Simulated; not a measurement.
# The substitutional impurity Ru_Al in AlN (P6_3mc) at charge +1

One charge state (+1) of a substitutional impurity in AlN (P6_3mc), run in a cell of 72 host atoms with 1 Al taken out and 1 Ru put in.

Calculated with an electronic-structure code; plane-wave PAW DFT, r2SCAN; relaxation and single points of a defect supercell at fixed charge in a uniform background.

### 1. The starting structure

The cell holds 72 atoms: 35 Al, 36 N and 1 Ru. Cell: a = 9.320 Å, b = 9.320 Å, c = 9.956 Å, α = 90.0°, β = 90.0°, γ = 120.0°. It derives from AlN (space group P6_3mc). Nearest the centre at fractional (0.444, 0.556, 0.500): Ru34 at 0.00 Å, N11 at 1.89 Å, N43 at 1.89 Å, N35 at 1.89 Å, N40 at 1.90 Å, Al9 at 3.07 Å, Al13 at 3.07 Å, Al41 at 3.07 Å. The cell carries charge +1.

Structure file:

```xyz
72
Lattice="9.3196 0.0000 0.0000 -4.6598 8.0710 0.0000 0.0000 0.0000 9.9565" Properties=species:S:1:pos:R:3 pbc="T T T"
Al    1.5533    0.8968    2.4852
Al    0.0000    1.7936    4.9743
N     1.5533    0.8968    4.3848
N     0.0000    1.7936    1.8957
Al    1.5533    0.8968    7.4634
Al    0.0000    1.7936    9.9525
N     1.5533    0.8968    9.3631
N     0.0000    1.7936    6.8739
Al    0.0000    3.5871    2.4852
Al   -1.5533    4.4839    4.9743
N     0.0000    3.5871    4.3848
N    -1.5533    4.4839    1.8957
Al    0.0000    3.5871    7.4634
Al   -1.5533    4.4839    9.9525
N     0.0000    3.5871    9.3631
N    -1.5533    4.4839    6.8739
Al   -1.5533    6.2774    2.4852
Al   -3.1065    7.1742    4.9743
N    -1.5533    6.2774    4.3848
N    -3.1065    7.1742    1.8957
Al   -1.5533    6.2774    7.4634
Al   -3.1065    7.1742    9.9525
N    -1.5533    6.2774    9.3631
N    -3.1065    7.1742    6.8739
Al    4.6598    0.8968    2.4852
Al    3.1065    1.7936    4.9743
N     4.6598    0.8968    4.3848
N     3.1065    1.7936    1.8957
Al    4.6598    0.8968    7.4634
Al    3.1065    1.7936    9.9525
N     4.6598    0.8968    9.3631
N     3.1065    1.7936    6.8739
Al    3.1065    3.5871    2.4852
Ru    1.5533    4.4839    4.9743
N     3.1065    3.5871    4.3848
N     1.5533    4.4839    1.8957
Al    3.1065    3.5871    7.4634
Al    1.5533    4.4839    9.9525
N     3.1065    3.5871    9.3631
N     1.5533    4.4839    6.8739
Al    1.5533    6.2774    2.4852
Al    0.0000    7.1742    4.9743
N     1.5533    6.2774    4.3848
N     0.0000    7.1742    1.8957
Al    1.5533    6.2774    7.4634
Al    0.0000    7.1742    9.9525
N     1.5533    6.2774    9.3631
N     0.0000    7.1742    6.8739
Al    7.7663    0.8968    2.4852
Al    6.2130    1.7936    4.9743
N     7.7663    0.8968    4.3848
N     6.2130    1.7936    1.8957
Al    7.7663    0.8968    7.4634
Al    6.2130    1.7936    9.9525
N     7.7663    0.8968    9.3631
N     6.2130    1.7936    6.8739
Al    6.2130    3.5871    2.4852
Al    4.6598    4.4839    4.9743
N     6.2130    3.5871    4.3848
N     4.6598    4.4839    1.8957
Al    6.2130    3.5871    7.4634
Al    4.6598    4.4839    9.9525
N     6.2130    3.5871    9.3631
N     4.6598    4.4839    6.8739
Al    4.6598    6.2774    2.4852
Al    3.1065    7.1742    4.9743
N     4.6598    6.2774    4.3848
N     3.1065    7.1742    1.8957
Al    4.6598    6.2774    7.4634
Al    3.1065    7.1742    9.9525
N     4.6598    6.2774    9.3631
N     3.1065    7.1742    6.8739
```

Known beforehand: the electronic dielectric constant, (4.49, 4.49, 4.72), and the static one, (8.15, 8.15, 9.65), computed on the host (DFPT, PBEsol, on the r2SCAN cell), and a cell off the functional's own equilibrium shifts the ionic part.

The cell's shortest repeat is 9.3 Å.

The total moment is held at 4 μB.

### 2. Geometry, r2SCAN

Each atom starts 0.05 Å or so off its site in a random direction: a symmetric start keeps its symmetry, and would miss off-centre moves and Jahn–Teller distortions. Forces are taken at one point at (¼, ¼, ¼). The cell holds 1 electron fewer than the neutral one, with a uniform background that keeps it neutral on the whole. The moment is locked at 4 μB to get this spin state; other moments, where tried, are runs of their own.

The input, qp1_M4.relax/input.yaml:

```yaml
crystal:
  lattice:
    - [9.31956554, 9.0e-08, 0.0]
    - [-4.65978284, 8.07098046, 0.0]
    - [0.0, 0.0, 9.95647772]
  atoms:
    - { symbol: Al, position: [0.22222222, 0.11111111, 0.24960167] }
    - { symbol: Al, position: [0.11111111, 0.22222222, 0.49960167] }
    - { symbol: "N", position: [0.22222222, 0.11111111, 0.44039833] }
    - { symbol: "N", position: [0.11111111, 0.22222222, 0.19039833] }
    - { symbol: Al, position: [0.22222222, 0.11111111, 0.74960167] }
    - { symbol: Al, position: [0.11111111, 0.22222222, 0.99960167] }
    - { symbol: "N", position: [0.22222222, 0.11111111, 0.94039833] }
    - { symbol: "N", position: [0.11111111, 0.22222222, 0.69039833] }
    - { symbol: Al, position: [0.22222222, 0.44444444, 0.24960167] }
    - { symbol: Al, position: [0.11111111, 0.55555556, 0.49960167] }
    - { symbol: "N", position: [0.22222222, 0.44444444, 0.44039833] }
    - { symbol: "N", position: [0.11111111, 0.55555556, 0.19039833] }
    - { symbol: Al, position: [0.22222222, 0.44444444, 0.74960167] }
    - { symbol: Al, position: [0.11111111, 0.55555556, 0.99960167] }
    - { symbol: "N", position: [0.22222222, 0.44444444, 0.94039833] }
    - { symbol: "N", position: [0.11111111, 0.55555556, 0.69039833] }
    - { symbol: Al, position: [0.22222222, 0.77777778, 0.24960167] }
    - { symbol: Al, position: [0.11111111, 0.88888889, 0.49960167] }
    - { symbol: "N", position: [0.22222222, 0.77777778, 0.44039833] }
    - { symbol: "N", position: [0.11111111, 0.88888889, 0.19039833] }
    - { symbol: Al, position: [0.22222222, 0.77777778, 0.74960167] }
    - { symbol: Al, position: [0.11111111, 0.88888889, 0.99960167] }
    - { symbol: "N", position: [0.22222222, 0.77777778, 0.94039833] }
    - { symbol: "N", position: [0.11111111, 0.88888889, 0.69039833] }
    - { symbol: Al, position: [0.55555556, 0.11111111, 0.24960167] }
    - { symbol: Al, position: [0.44444444, 0.22222222, 0.49960167] }
    - { symbol: "N", position: [0.55555556, 0.11111111, 0.44039833] }
    - { symbol: "N", position: [0.44444444, 0.22222222, 0.19039833] }
    - { symbol: Al, position: [0.55555556, 0.11111111, 0.74960167] }
    - { symbol: Al, position: [0.44444444, 0.22222222, 0.99960167] }
    - { symbol: "N", position: [0.55555556, 0.11111111, 0.94039833] }
    - { symbol: "N", position: [0.44444444, 0.22222222, 0.69039833] }
    - { symbol: Al, position: [0.55555556, 0.44444444, 0.24960167] }
    - { symbol: Ru, position: [0.44444444, 0.55555556, 0.49960167], spin: 4.0 }
    - { symbol: "N", position: [0.55555556, 0.44444444, 0.44039833] }
    - { symbol: "N", position: [0.44444444, 0.55555556, 0.19039833] }
    - { symbol: Al, position: [0.55555556, 0.44444444, 0.74960167] }
    - { symbol: Al, position: [0.44444444, 0.55555556, 0.99960167] }
    - { symbol: "N", position: [0.55555556, 0.44444444, 0.94039833] }
    - { symbol: "N", position: [0.44444444, 0.55555556, 0.69039833] }
    - { symbol: Al, position: [0.55555556, 0.77777778, 0.24960167] }
    - { symbol: Al, position: [0.44444444, 0.88888889, 0.49960167] }
    - { symbol: "N", position: [0.55555556, 0.77777778, 0.44039833] }
    - { symbol: "N", position: [0.44444444, 0.88888889, 0.19039833] }
    - { symbol: Al, position: [0.55555556, 0.77777778, 0.74960167] }
    - { symbol: Al, position: [0.44444444, 0.88888889, 0.99960167] }
    - { symbol: "N", position: [0.55555556, 0.77777778, 0.94039833] }
    - { symbol: "N", position: [0.44444444, 0.88888889, 0.69039833] }
    - { symbol: Al, position: [0.88888889, 0.11111111, 0.24960167] }
    - { symbol: Al, position: [0.77777778, 0.22222222, 0.49960167] }
    - { symbol: "N", position: [0.88888889, 0.11111111, 0.44039833] }
    - { symbol: "N", position: [0.77777778, 0.22222222, 0.19039833] }
    - { symbol: Al, position: [0.88888889, 0.11111111, 0.74960167] }
    - { symbol: Al, position: [0.77777778, 0.22222222, 0.99960167] }
    - { symbol: "N", position: [0.88888889, 0.11111111, 0.94039833] }
    - { symbol: "N", position: [0.77777778, 0.22222222, 0.69039833] }
    - { symbol: Al, position: [0.88888889, 0.44444444, 0.24960167] }
    - { symbol: Al, position: [0.77777778, 0.55555556, 0.49960167] }
    - { symbol: "N", position: [0.88888889, 0.44444444, 0.44039833] }
    - { symbol: "N", position: [0.77777778, 0.55555556, 0.19039833] }
    - { symbol: Al, position: [0.88888889, 0.44444444, 0.74960167] }
    - { symbol: Al, position: [0.77777778, 0.55555556, 0.99960167] }
    - { symbol: "N", position: [0.88888889, 0.44444444, 0.94039833] }
    - { symbol: "N", position: [0.77777778, 0.55555556, 0.69039833] }
    - { symbol: Al, position: [0.88888889, 0.77777778, 0.24960167] }
    - { symbol: Al, position: [0.77777778, 0.88888889, 0.49960167] }
    - { symbol: "N", position: [0.88888889, 0.77777778, 0.44039833] }
    - { symbol: "N", position: [0.77777778, 0.88888889, 0.19039833] }
    - { symbol: Al, position: [0.88888889, 0.77777778, 0.74960167] }
    - { symbol: Al, position: [0.77777778, 0.88888889, 0.99960167] }
    - { symbol: "N", position: [0.88888889, 0.77777778, 0.94039833] }
    - { symbol: "N", position: [0.77777778, 0.88888889, 0.69039833] }
  host:
    repeats: [3, 3, 2]
    atoms:
      - { symbol: Al, position: [0.66666667, 0.33333333, 0.49920333] }
      - { symbol: Al, position: [0.33333333, 0.66666667, 0.99920333] }
      - { symbol: "N", position: [0.66666667, 0.33333333, 0.88079667] }
      - { symbol: "N", position: [0.33333333, 0.66666667, 0.38079667] }
total_charge: 1
basis:
  ecutwfc: 500
  xc_grid: 2
hamiltonian:
  xc: r2scan
  pseudopotentials: { kind: paw, paw: { folder: soft_1 } }
kpoints:
  mp_grid: { grid: [1, 1, 1], shift: [0.25, 0.25, 0.25] }
magnetization:
  spin_polarized: true
  initial_magnetization: 4
  spin_locking: { lock_magnetization: hard }
scf:
  occupations: { method: fixed }
  max_iter: 80
output:
  forces: true
  charged_corrections:
    epsilon: [4.49, 4.49, 4.72]
    static_epsilon: [8.15, 8.15, 9.65]
    defect_position: [0.444444, 0.555556, 0.499602]
relax:
  f_tol: 0.02
  max_steps: 80
  random_displacement: { amplitude: 0.05, seed: 1509 }
checkpoint:
  write: "../qp1_M4.relax.run"
  compress: false
  write_wavefunctions: true
  write_every: 100000
```

Launch:

```sh
> dft run input.yaml --threads 4 --pin off --max-ram 15073MiB --backend cpu --events-out ev --progress --plain --runs-dir out
```

Numbers of over 12 decimals in the logs are rounded to 6 here.

The program printed:

```text
[... repeated set-up lines and file paths are left out, and long positions are rounded to six places ...]
Warning: This run holds its total moment fixed (magnetization.spin_locking.lock_magnetization: hard) and mixes its density by anderson or broyden (scf.mixing.algorithm, typed or taken by auto). [...]
Engine: dft, aarch64-unknown-linux-gnu
Pseudopotentials: kind: paw
Pseudopotential: Al, paw, valence charge 3, recommended cutoff 500 eV (meta_gga), soft_1/Al.paw
Pseudopotential: N, paw, valence charge 5, recommended cutoff 500 eV (meta_gga), soft_1/N.paw
Pseudopotential: Ru, paw, valence charge 16, recommended cutoff 500 eV (meta_gga), soft_1/Ru.paw
Functional definition: r2SCAN
  parameter k0 = 0.174
  parameter k1 = 0.065
  parameter a1 = 4.9479
  exchange = r2scan_x(k0 = k0, k1 = k1, a1 = a1)
  correlation = r2scan_c
Crystal: 72 atoms, lattice volume = 748.907 Å³
Basis set: ecut = 500 eV, 18913 PW (Γ), exchange–correlation on 144×144×150 points (8 copies of the dense FFT grid, shifted against one another)
Bands: 224, of which v1, the nominal top of the filled ones, is band 150 counted from 1 (149 counted from 0)
Symmetry: 1 space group operations
k-points: 1
Non-local potential: Al, projectors of the file, l = 0: 2, l = 1: 2, l = 2: 1
Non-local potential: N, projectors of the file, l = 0: 2, l = 1: 2, l = 2: 1
Non-local potential: Ru, projectors of the file, l = 0: 3, l = 1: 2, l = 2: 2, l = 3: 1
PAW form: soft (Blöchl's): semilocal exchange-correlation on the pseudo side does not see the compensation charge
PAW frozen core: Al, regenerated for the run's functional (the file was generated under x = pbe(κ = 0.804, μ = 0.219515), c = pbe(β = 0.066725))
PAW frozen core: N, regenerated for the run's functional (the file was generated under x = pbe(κ = 0.804, μ = 0.219515), c = pbe(β = 0.066725))
PAW frozen core: Ru, regenerated for the run's functional (the file was generated under x = pbe(κ = 0.804, μ = 0.219515), c = pbe(β = 0.066725))
PAW one-centre angular grid: Al, 302 points (default); XC on 160 Gauss nodes
PAW one-centre angular grid: N, 302 points (default); XC on 160 Gauss nodes
PAW one-centre angular grid: Ru, 590 points (default); XC on 160 Gauss nodes
Initial density: superposition of atomic densities (chi_scale 0.1, normalization cell, long waves kept (reshape's long-wave potential 0.03 eV rms))
Starting moments: Σ|m| = 4 μB on 1 of 72 sites
Initial wavefunctions: pseudopotential atomic-orbital guess
Functional: x = r2scan, c = r2scan; τ floored in thin density (d = 2e-4 eV/Å³)
SCF iter   1: F=—  HF=-38816.905105 eV  |F-HF|=—  |Δ(HF+E_count)|=         —  Δρ=7.41e-2 (↑7.41e-2 ↓7.02e-2)  dr2=1.89e2  dr2_τ=5.19e0  dr2_m=1.44e0  M=4.000 μB ∫|m|=4.083 μB  β_m=1.20  ethr=3.10e-3  ⟨swp⟩=4.5  Hψ=1390  notcnv=0  defer=137
preconditioner: auto → Resta (q_TF=auto, 2.342 Å⁻¹)  ε∞=3.4  [insulator: Δε(μ)=0.276 eV  Ē_g=15.104 eV  n_scr=162 (ndim 8)  ℏωp=23.2 eV  f_vac=0.000  ε∞_Penn≈3.4]
spin=Collinear: Resta preconditioning applied to the charge; magnetization (m = ρ↑ − ρ↓) channel mixes plain (no charge-response kernel on spin).
SCF iter   2: F=—  HF=-38779.746998 eV  |F-HF|=—  |Δ(HF+E_count)|=    3.72e1  Δρ=3.59e-2 (↑3.59e-2 ↓3.53e-2)  dr2=4.72e1  dr2_τ=4.86e-1  dr2_m=4.15e-2  M=4.000 μB ∫|m|=4.132 μB  β_m=1.20  ethr=3.10e-3  ⟨swp⟩=3.0  Hψ=777  notcnv=0  defer=144  κ⁻¹=1.0e0(r=1)
SCF iter   3: F=—  HF=-38775.099681 eV  |F-HF|=—  |Δ(HF+E_count)|=    4.65e0  Δρ=1.93e-2 (↑1.80e-2 ↓1.93e-2)  dr2=7.20e0  dr2_τ=7.01e-2  dr2_m=5.61e-2  M=4.000 μB ∫|m|=4.126 μB  β_m=1.20  ethr=3.10e-3  ⟨swp⟩=2.5  Hψ=682  notcnv=0  defer=142  κ⁻¹=6.5e-2(r=2)
SCF iter   4: F=—  HF=-38775.581712 eV  |F-HF|=—  |Δ(HF+E_count)|=   4.82e-1  Δρ=1.22e-2 (↑1.22e-2 ↓1.22e-2)  dr2=2.40e0  dr2_τ=3.96e-2  dr2_m=1.49e-2  M=4.000 μB ∫|m|=4.112 μB  β_m=1.20  ethr=2.40e-3  ⟨swp⟩=2.0  Hψ=472  notcnv=0  defer=144  κ⁻¹=1.9e-2(r=3)
SCF iter   5: F=—  HF=-38775.839263 eV  |F-HF|=—  |Δ(HF+E_count)|=   2.58e-1  Δρ=6.35e-3 (↑6.35e-3 ↓6.23e-3)  dr2=6.21e-1  dr2_τ=1.02e-2  dr2_m=6.30e-4  M=4.000 μB ∫|m|=4.106 μB  β_m=1.20  ethr=8.02e-4  ⟨swp⟩=2.0  Hψ=315  notcnv=0  defer=144  κ⁻¹=3.1e-3(r=4)
SCF iter   6: F=—  HF=-38775.884029 eV  |F-HF|=—  |Δ(HF+E_count)|=   4.48e-2  Δρ=1.55e-3 (↑1.32e-3 ↓1.55e-3)  dr2=3.95e-2  dr2_τ=1.40e-3  dr2_m=1.21e-3  M=4.000 μB ∫|m|=4.095 μB  β_m=1.20  ethr=2.07e-4  ⟨swp⟩=2.0  Hψ=315  notcnv=0  defer=144  κ⁻¹=7.8e-4(r=5)
SCF iter   7: F=—  HF=-38775.893381 eV  |F-HF|=—  |Δ(HF+E_count)|=   9.35e-3  Δρ=7.14e-4 (↑7.02e-4 ↓7.14e-4)  dr2=7.27e-3  dr2_τ=1.63e-4  dr2_m=3.11e-5  M=4.000 μB ∫|m|=4.096 μB  β_m=1.20  ethr=1.32e-5  ⟨swp⟩=2.0  Hψ=605  notcnv=0  defer=144  κ⁻¹=4.5e-5(r=6)
SCF iter   8: F=—  HF=-38775.893523 eV  |F-HF|=—  |Δ(HF+E_count)|=   1.42e-4  Δρ=4.00e-4 (↑3.93e-4 ↓4.00e-4)  dr2=2.25e-3  dr2_τ=4.68e-5  dr2_m=1.19e-5  M=4.000 μB ∫|m|=4.096 μB  β_m=1.20  ethr=2.42e-6  ⟨swp⟩=2.5  Hψ=601  notcnv=0  defer=144  κ⁻¹=1.0e-5(r=7)
SCF iter   9: F=—  HF=-38775.894030 eV  |F-HF|=—  |Δ(HF+E_count)|=   5.06e-4  Δρ=1.19e-4 (↑1.03e-4 ↓1.19e-4)  dr2=2.68e-4  dr2_τ=3.72e-6  dr2_m=4.19e-6  M=4.000 μB ∫|m|=4.096 μB  β_m=1.20  ethr=7.51e-7  ⟨swp⟩=2.0  Hψ=612  notcnv=0  defer=144  κ⁻¹=1.4e-6(r=8)
[...]
relax step   7: F+E_penalty+E_count = -38778.45804209 eV  Δ(F+E_penalty+E_count) = -2.410e-4 eV  max|allowed force component| = 1.699e-2 eV/Å  Δτ_max = 0.0027 Å  (7 SCF iters, accepted)
NSCF: frozen V_eff on 1 k-points
the band table was solved once a step of the walk had ended and its energy, with any forces and stress, was formed, with the checks that follow a solve (2424 applications of the Hamiltonian). They found nothing against the state; [...]
iter 1 solved again at ethr=1.00e-11 eV; its pass at ethr=3.10e-3 eV (dr2=3.01e-8 eV) is discarded
SCF iter   1: F=—  HF=-38778.458042 eV  |F-HF|=—  |Δ(HF+E_count)|=         —  Δρ=1.23e-6 (↑1.14e-6 ↓1.23e-6)  dr2=3.01e-8  dr2_τ=5.81e-10  dr2_m=6.84e-10  M=4.000 μB ∫|m|=4.136 μB  β_m=1.20  ethr=1.00e-11  ⟨swp⟩=1.0  Hψ=1246  notcnv=0
SCF iter   2: F=-38778.458042 eV  HF=-38778.458042 eV  |F-HF|=5.65e-9  |Δ(HF+E_count)|=   4.31e-9  Δρ=8.01e-7 (↑8.01e-7 ↓7.83e-7)  dr2=1.26e-8  dr2_τ=1.61e-10  dr2_m=3.79e-11  M=4.000 μB ∫|m|=4.136 μB  ethr=1.00e-11  ⟨swp⟩=3.0  Hψ=759  notcnv=0
SCF 8 converged in 2 iterations: F = -38778.458042 eV  dr2 = 1.26e-8
NSCF: frozen V_eff on 1 k-points
the band table was solved once a step of the walk had ended and its energy, with any forces and stress, was formed, with the checks that follow a solve (1608 applications of the Hamiltonian). They found nothing against the state; [...]
SCF converged after 2 iterations
Stability not checked: this state was not tested for a lower state beside it, because the mixer in use, unlike msr1, does not test its closes by its own steps (another_mixer; see scf.mixing.algorithm and scf.lower_state_search)
Magnetization: 4.0000 μB (152.0000 up, 148.0000 down)
Absolute magnetization: 4.1385 μB (∫|ρ↑−ρ↓|, with the PAW one-centre terms)
Spin contamination: 0.0222 ħ² per cell (⟨S²⟩ above its minimum at these occupations)
Per-site moments (μB) at R_I (Å): [(5.077474855800908e-5, 0.777503), (0.00583357, 0.770184), (0.0011507, 0.774798), [... 69 left out ...]
Free energy (F): -38778.458042 eV
Harris-Foulkes:  -38778.458042 eV  (|F-HF|=5.65e-9)
Internal energy: -38778.458042 eV  (E = F + TS)
E sigma→0 (E₀):  -38778.458042 eV
Fermi energy:    8.605678 (↑ 8.605678, ↓ 6.927929) eV
--- Per-component energies (eV) ---
  E_band       = 142.897043
  E_kinetic    = 6098.141963
  E_local      = -10468.223414  (includes V_loc(G=0)·N_el)
  E_nonlocal   = 1975.406766
  E_hartree    = 3953.787007
  E_xc         = -3583.488375
  E_vxc        = -4435.317760  (∫ρ·V_xc dr)
  E_paw        = -24823.696574  (= ΣΔE_a)
  E_vpaw       = -1176.108089  (= ΣTr[D̂ρ^β])
  E_aug_tail   = 0.001072  (compensation charges beyond the density's cutoff)
  E_vtau       = 241.423149  (kinetic-family band-sum trace: ∫τ·v_τ [+ j·A + Jᵃ·Aᵃ] dr)
  E_ewald      = -11926.907418
  E_core_change = -3.479069  (= ΣΔE_core)
  E_smearing   = -0.000000  (= −TS)
  E_closure    = -0.000000  (closes the sum)
  E_deformation_potential = 17.466568  (in the stress; not in F)
  Σ components = -38778.458042   (vs F -38778.458042, Δ=0.00e0)
--- Forces (eV/Å), atoms counted from 1 ---
  atom   1  Al     0.00112529     0.00058006    -0.00166403
  atom   2  Al    -0.00015695     0.00014147     0.00010559
  [... 6 atoms left out ...]
  atom   9  Al    -0.00310001     0.00083075    -0.00184249
  [... 1 atom left out ...]
  atom  11  N     -0.00483651     0.00011691     0.00175660
  [... 1 atom left out ...]
  atom  13  Al     0.00345835     0.00220065    -0.00088325
  [... 20 atoms left out ...]
  atom  34  Ru     0.01676407    -0.01248096     0.00184316
  atom  35  N     -0.00521767     0.00343302     0.00917623
  [... 1 atom left out ...]
  atom  37  Al    -0.00248777     0.00190968    -0.00253794
  [... 2 atoms left out ...]
  atom  40  N     -0.00024320    -0.00183190    -0.00138147
  atom  41  Al     0.00003812     0.00361076     0.00149976
  [... 1 atom left out ...]
  atom  43  N     -0.00173532     0.01159478    -0.00062136
  [... 1 atom left out ...]
  atom  45  Al     0.00016826    -0.00121321    -0.00339161
  [... 27 atoms left out ...]
  max |Σ_I F_I| component: 1.56e-2 eV/Å
--- Charged-cell corrections in eV (Makov–Payne, q = +1.000 e, ε = [8.150, 8.150, 9.650]) ---
  F (periodic)     = -38778.458042  (uncorrected; the corrections below are reported, never added to it)
  E_corr1          = +0.262777  (monopole, q²α_M/2ε̄L, of the cell on which ε is isotropic)
  F Makov-Payne    = -38778.195265  (F + E_corr1; no measured alignment; for a localised charge, not one spread in a band: unchecked)
  no potential alignment in this run, which stands beside a crystal: run the host's input off dft write-host-input, and read the two finished runs by dft place-levels (neither reads a slab, a wire or a sheet, whose cell leaves a vacuum)
--- Band table (eV) ---
  k-point 0 ↑: bands = ["-68.9622", "-38.3441", "-38.2110", "-38.1908", [... 216 left out ...] "18.0734", "18.1444", "18.2142", "18.2519"]
  k-point 0 ↓: bands = ["-66.3980", "-35.9811", "-35.3038", "-35.2968", [... 216 left out ...] "18.1130", "18.2119", "18.2684", "18.3577"]
--- Relaxed structure (7 steps of the walk, 7 accepted, 0 SCFs on fresh bases) ---
  F+E_penalty+E_count = -38778.45804209 eV   max|allowed force component| = 1.699e-2 eV/Å
  atoms:
    - { symbol: Al, position: [0.223146, 0.110799, 0.249457] }
    - { symbol: Al, position: [0.108731, 0.217262, 0.500969] }
    [... 6 atoms left out ...]
    - { symbol: Al, position: [0.218716, 0.442194, 0.246345] }
    [... 1 atom left out ...]
    - { symbol: N, position: [0.205896, 0.436078, 0.438184] }
    [... 1 atom left out ...]
    - { symbol: Al, position: [0.217215, 0.441456, 0.751679] }
    [... 20 atoms left out ...]
    - { symbol: Ru, position: [0.445675, 0.555590, 0.495506] }
    - { symbol: N, position: [0.565383, 0.435696, 0.438041] }
    [... 1 atom left out ...]
    - { symbol: Al, position: [0.559781, 0.441458, 0.751776] }
    [... 2 atoms left out ...]
    - { symbol: N, position: [0.445858, 0.555586, 0.690949] }
    - { symbol: Al, position: [0.558987, 0.782470, 0.246356] }
    [... 1 atom left out ...]
    - { symbol: N, position: [0.565075, 0.795243, 0.438311] }
    [... 1 atom left out ...]
    - { symbol: Al, position: [0.559853, 0.784079, 0.751730] }
    [... 27 atoms left out ...]
```

It took 3.5 min on 4 threads of Arm Neoverse V1, shared host; peak memory 2.8 GiB; 14 min of CPU time.

(Part 1 of 2 ends here.)

[Logs are printed without paths, hosts, clocks, repeated set-up lines and the standing remarks that a program may print on its own settings, such as how far it seeks lower states.]

[Hosts, paths, dates, database ids (printed as entryN), source tags and the programs' standing remarks are cut or masked in the printed files.]

[A defect's name tells the site on which it was built; relaxed atoms can leave that site.]

[For some hosts the program warned that the k-mesh of the response run may be too coarse for force constants and the static dielectric constant; such warnings are not shown here.]
